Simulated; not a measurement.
# The substitutional impurity Na_Si in SiO2 (P3_121) at charge 0, part 2 of 2

Wanted: the geometry of Na_Si at charge 0 in SiO2 (P3_121), and the states that it brings. We take a cell of 72 host atoms with 1 Si taken out and 1 Na put in.

Plane-wave PAW DFT, r2SCAN; relaxation and single points of a defect supercell.

So far: The structure; Geometry, r2SCAN.

## (3) Single point

Level of this step: plane-wave PAW DFT, r2SCAN; single point of a neutral defect supercell on the structure relaxed with r2SCAN; PAW set soft_1.

The relaxed structure is kept and the sampling changed to a 2×2×2 shifted mesh. This run also reports how far each state near the gap is spread, and the spin density at the nuclei.

The sampling is now a 2×2×2 shifted mesh.

q0_M1.point/input.yaml reads:

```yaml
crystal:
  checkpoint: "../q0_M1.relax.run"
  host: checkpoint
basis:
  ecutwfc: 500
  xc_grid: 2
hamiltonian:
  xc: r2scan
  pseudopotentials: { kind: paw, paw: { folder: soft_1 } }
kpoints:
  mp_grid: { grid: [2, 2, 2], shift: [0.5, 0.5, 0.5] }
magnetization:
  spin_polarized: true
  initial_magnetization: 1
  spin_locking: { lock_magnetization: hard }
scf:
  occupations: { method: fermi_dirac, width: 0.01 }
  max_iter: 100
output:
  forces: true
  eigenvalues: true
  charged_corrections:
    epsilon: [2.49, 2.49, 2.52]
    static_epsilon: [4.64, 4.64, 4.86]
    defect_position: [0.265514, 0.265514, 0.5]
  eigenstates: { localisation: true }
  populations: true
  efg: {}
checkpoint:
  read: "../q0_M1.relax.run"
  write: "../q0_M1.point.run"
  compress: false
  write_wavefunctions: false
  write_every: 100000
```

Launch:

```
$ dft run input.yaml --threads 4 --pin off --max-ram 15073MiB --backend cpu --events-out ev --progress --plain --runs-dir out
```

Numbers of over 12 decimals in the logs are rounded to 6 here.

Log:

```text
[...]
crystal.checkpoint: the structure is that of <dir>, a `relax` run, at its step 12: its result, under r2scan at a charge of 0 e; 72 atoms read, 0 with a starting moment; crystal.structure_sha256 for this input is
[...]
Crystal: 72 atoms, lattice volume = 908.797 Å³
Basis set: ecut = 500 eV, 23025 PW (Γ), exchange–correlation on 144×144×160 points (8 copies of the dense FFT grid, shifted against one another)
Bands: 267, of which v1, the nominal top of the filled ones, is band 195 counted from 1 (194 counted from 0)
Symmetry: 1 space group operations
[...]
k-points: 4 of 8 (time reversal used)
[...]
Stability of the state it starts from, as read at its close in the collinear treatment: not read, because the mixer in use, unlike msr1, does not test its closes by its own steps (another_mixer); its run was given moments
Starting moments: Σ|m| = 1 μB on 72 of 72 sites; this step starts from the density that it was given
[...]
SCF iter   8: F=-43559.407370 eV  HF=-43559.407370 eV  |F-HF|=1.53e-8  |Δ(HF+E_count)|=   7.55e-8  Δρ=2.45e-6 (↑2.45e-6 ↓2.08e-6)  dr2=8.26e-8  dr2_τ=9.98e-10  dr2_m=3.98e-9  M=1.000 μB ∫|m|=3.320 μB  ethr=2.57e-11  ⟨swp⟩=6.2  Hψ=7733  notcnv=0
SCF 1 converged in 8 iterations: F = -43559.407370 eV  dr2 = 8.26e-8
[...]
this state was not tested for a lower state beside it, because the mixer in use, unlike msr1, does not test its closes by its own steps (another_mixer; see scf.mixing.algorithm and scf.lower_state_search)
SCF converged after 8 iterations
Magnetization: 1.0000 μB (195.0000 up, 194.0000 down)
Absolute magnetization: 3.3201 μB (∫|ρ↑−ρ↓|, with the PAW one-centre terms)
[...]
Per-site moments (μB) at R_I (Å): [(-1.7172860738594007e-5, 0.666377), (-0.00173528, 0.658499), (4.39113197718309e-6, 0.663021), [... 69 left out ...]
Free energy (F): -43559.407370 eV
[...]
Internal energy: -43559.407370 eV  (E = F + TS)
E sigma→0 (E₀):  -43559.407370 eV
Entropy (-TS):   -0.000000 eV (-0.000 meV/atom)
Fermi energy:    3.266777 (↑ 2.889606, ↓ 3.267598) eV
[...]
--- Forces (eV/Å), atoms counted from 1 ---
  atom   1  Si    -0.00403612     0.00280141    -0.00050509
  atom   2  Si    -0.01588357    -0.00345456    -0.00876134
  [... 1 atom left out ...]
  atom   4  O      0.01021510    -0.00244829     0.00414227
  [... 4 atoms left out ...]
  atom   9  O      0.00750542    -0.00946960    -0.00522926
  atom  10  Na     0.00477286    -0.00615874     0.00098081
  [... 1 atom left out ...]
  atom  12  Si    -0.00454945     0.00542608     0.00930283
  [... 1 atom left out ...]
  atom  14  O     -0.00178856     0.00226330     0.00518476
  [... 1 atom left out ...]
  atom  16  O     -0.00151691    -0.00259600     0.00104586
  [... 15 atoms left out ...]
  atom  32  O     -0.00221992     0.00251089    -0.00117364
  [... 5 atoms left out ...]
  atom  38  Si    -0.01074133     0.00567180     0.00538272
  [... 6 atoms left out ...]
  atom  45  O      0.00361040    -0.00176856    -0.00426360
  [... 27 atoms left out ...]
  max |Σ_I F_I| component: 2.93e-3 eV/Å
--- PAW observables at the nuclei: V_zz in 10²¹ V/m², potentials from the cell's mean, atoms counted from 1 ---
  [... 2 lines on atoms farther from the defect left out ...]
  atom   2  Si V_zz =    -2.982525   η = 0.3030   by run symmetry: allowed
            electrostatic potential = -1354.694296 V   contact ρ = 12846.049506 e/Å³   contact ρ_s (e/Å³): all electrons -0.208557, valence -0.202065
  [... 2 lines on atoms farther from the defect left out ...]
  atom   4  O  V_zz =   +11.247881   η = 0.8155   by run symmetry: allowed
[...]
atom   9  O  V_zz =   +23.142418   η = 0.4658   by run symmetry: allowed
[...]
atom  10  Na V_zz =    +1.354822   η = 0.9121   by run symmetry: allowed
[...]
atom  12  Si V_zz =    -3.044862   η = 0.1657   by run symmetry: allowed
[...]
atom  14  O  V_zz =   +22.563263   η = 0.4698   by run symmetry: allowed
[...]
atom  16  O  V_zz =   +11.140126   η = 0.8013   by run symmetry: allowed
[...]
atom  32  O  V_zz =    +8.745078   η = 0.1780   by run symmetry: allowed
[...]
atom  38  Si V_zz =    +2.211950   η = 0.8428   by run symmetry: allowed
[...]
atom  45  O  V_zz =    +8.766777   η = 0.1876   by run symmetry: allowed
[...]
--- Band table (eV; the first three rows and the last of 8) ---
[...]
[... further k-points left out ...]
--- Löwdin populations: 72 sites ---
  site symbol       q [e]    m [muB]
     0     Si      2.1981    -0.0004
     1     Si      2.2486    -0.0158
  [... 1 atom left out ...]
     3      O      6.7014     0.4788
  [... 4 atoms left out ...]
     8      O      6.4733    -0.8866
     9     Na      8.2069    -0.0040
  [... 1 atom left out ...]
    11     Si      2.2430    -0.0157
  [... 1 atom left out ...]
    13      O      6.4863     0.8686
  [... 1 atom left out ...]
    15      O      6.7011     0.4808
  [... 15 atoms left out ...]
    31      O      6.7870     0.0100
  [... 5 atoms left out ...]
    37     Si      2.2179     0.0279
  [... 6 atoms left out ...]
    44      O      6.7877     0.0077
  [... 27 atoms left out ...]
  spilling = 0.013107 (of n_electrons = 389.000000)
```

Elapsed: 4.4 min, on 4 threads of Arm Neoverse V2, shared host; peak memory 6.2 GiB.

Under r2SCAN at a 2×2×2 shifted mesh the largest force component on this structure is 0.02 eV/Å.

States next to the filling edge at the first k-point, on the run's own zero (eigenstates.tsv). The participation number counts the atoms that a state is spread over, of 72; bands count from 0.

| spin | band | energy (eV) | occupation | participation | largest share on | share |
| --- | --- | --- | --- | --- | --- | --- |
| down | 188 | 1.799 | 1.00 | 34.2 | O68 | 0.06 |
| down | 189 | 1.824 | 1.00 | 33.6 | O68 | 0.06 |
| down | 190 | 1.889 | 1.00 | 30.3 | O63 | 0.08 |
| down | 191 | 2.520 | 1.00 | 3.6 | O4 | 0.46 |
| down | 192 | 2.583 | 1.00 | 3.3 | O16 | 0.49 |
| down | 193 | 3.104 | 1.00 | 3.4 | O16 | 0.39 |
| down | 194 | 3.431 | 0.00 | 2.0 | O14 | 0.69 |
| down | 195 | 3.597 | 0.00 | 3.4 | O16 | 0.41 |
| down | 196 | 9.389 | 0.00 | 66.8 | O61 | 0.02 |
| down | 197 | 10.027 | 0.00 | 51.5 | O40 | 0.04 |
| down | 198 | 10.167 | 0.00 | 54.2 | O59 | 0.04 |
| up | 189 | 1.800 | 1.00 | 31.3 | O24 | 0.06 |
| up | 190 | 1.828 | 1.00 | 35.0 | O16 | 0.06 |
| up | 191 | 1.881 | 1.00 | 30.4 | O63 | 0.06 |
| up | 192 | 1.950 | 1.00 | 10.5 | O4 | 0.21 |
| up | 193 | 2.283 | 1.00 | 4.7 | O4 | 0.33 |
| up | 194 | 2.324 | 1.00 | 4.2 | O16 | 0.36 |
| up | 195 | 3.448 | 0.00 | 1.6 | O9 | 0.78 |
| up | 196 | 9.377 | 0.00 | 67.0 | O61 | 0.02 |
| up | 197 | 10.027 | 0.00 | 52.7 | O40 | 0.04 |
| up | 198 | 10.155 | 0.00 | 55.1 | O67 | 0.03 |
| up | 199 | 10.284 | 0.00 | 63.9 | O62 | 0.03 |

Under r2SCAN at the first k-point of a 2×2×2 shifted mesh, the highest filled state is spin down, spread over 3 of 72 atoms, and the lowest empty one, 0.33 eV above it, is spin down, spread over 2 of 72 atoms.

Löwdin populations of the atoms near the centre, and their excess over far atoms of the same element, which can also hold differences between inequivalent host sites (the log counts sites from 0):

```
atom  distance from the centre (Å)  electrons  excess
Na10                          0.38      8.207       -
 O16                          1.81      6.701  -0.088
  O4                          1.95      6.701  -0.088
  O9                          2.32      6.473  -0.316
 O14                          2.38      6.486  -0.303
Si12                          3.04      2.243   0.043
 Si2                          3.10      2.249   0.049
 O45                          3.32      6.788  -0.002
```

The largest moments in the atoms' spheres: O9 -0.63, O14 0.62, O16 0.34, O4 0.34, O42 -0.06, O34 0.06 μB.

## (4) Outcome

* charge: 0
* total moment: 1.00 μB, locked in the input
* energy gained in the first finished relaxation of this state as set up: 10.24 eV, from the randomly displaced start
* largest displacement from the ideal sites: 0.82 Å
* neighbours of Na10: O 2.10, O 2.12, O 2.12, O 2.13, Si 3.19, O 3.22 Å
* move of Na10 off its site: 0.38 Å
* highest filled state at the first k-point: spin down, spread over 3 of 72 atoms
* lowest empty state at the first k-point: 0.33 eV above it, spin down, spread over 2 of 72 atoms
* largest moment in an atom's sphere: -0.63 μB on O9; 1 other comes within a tenth of that

At charge 0 the cell relaxes by 10.24 eV from its start (a figure that depends in part on that start) in its first finished relaxation; after the last one (r2SCAN) atoms stand up to 0.82 Å from the ideal sites; at the first k-point the highest filled state is spread over 3 of 72 atoms and the lowest empty one lies 0.33 eV above it. The energy fell by 10.236 eV from the randomly displaced start; against the sites as typed, O14 ends farthest off, by 0.82 Å, once the mean shift is taken out. Keep in mind: r2SCAN makes the gap too small and tends to spread out bound carriers.

[Logs are printed without paths, hosts, clocks, repeated set-up lines and the standing remarks that a program may print on its own settings, such as how far it seeks lower states.]

[Hosts, paths, dates, database ids (printed as entryN), source tags and the programs' standing remarks are cut or masked in the printed files.]

[A defect's name tells the site on which it was built; relaxed atoms can leave that site.]

[For some hosts the program warned that the k-mesh of the response run may be too coarse for force constants and the static dielectric constant; such warnings are not shown here.]
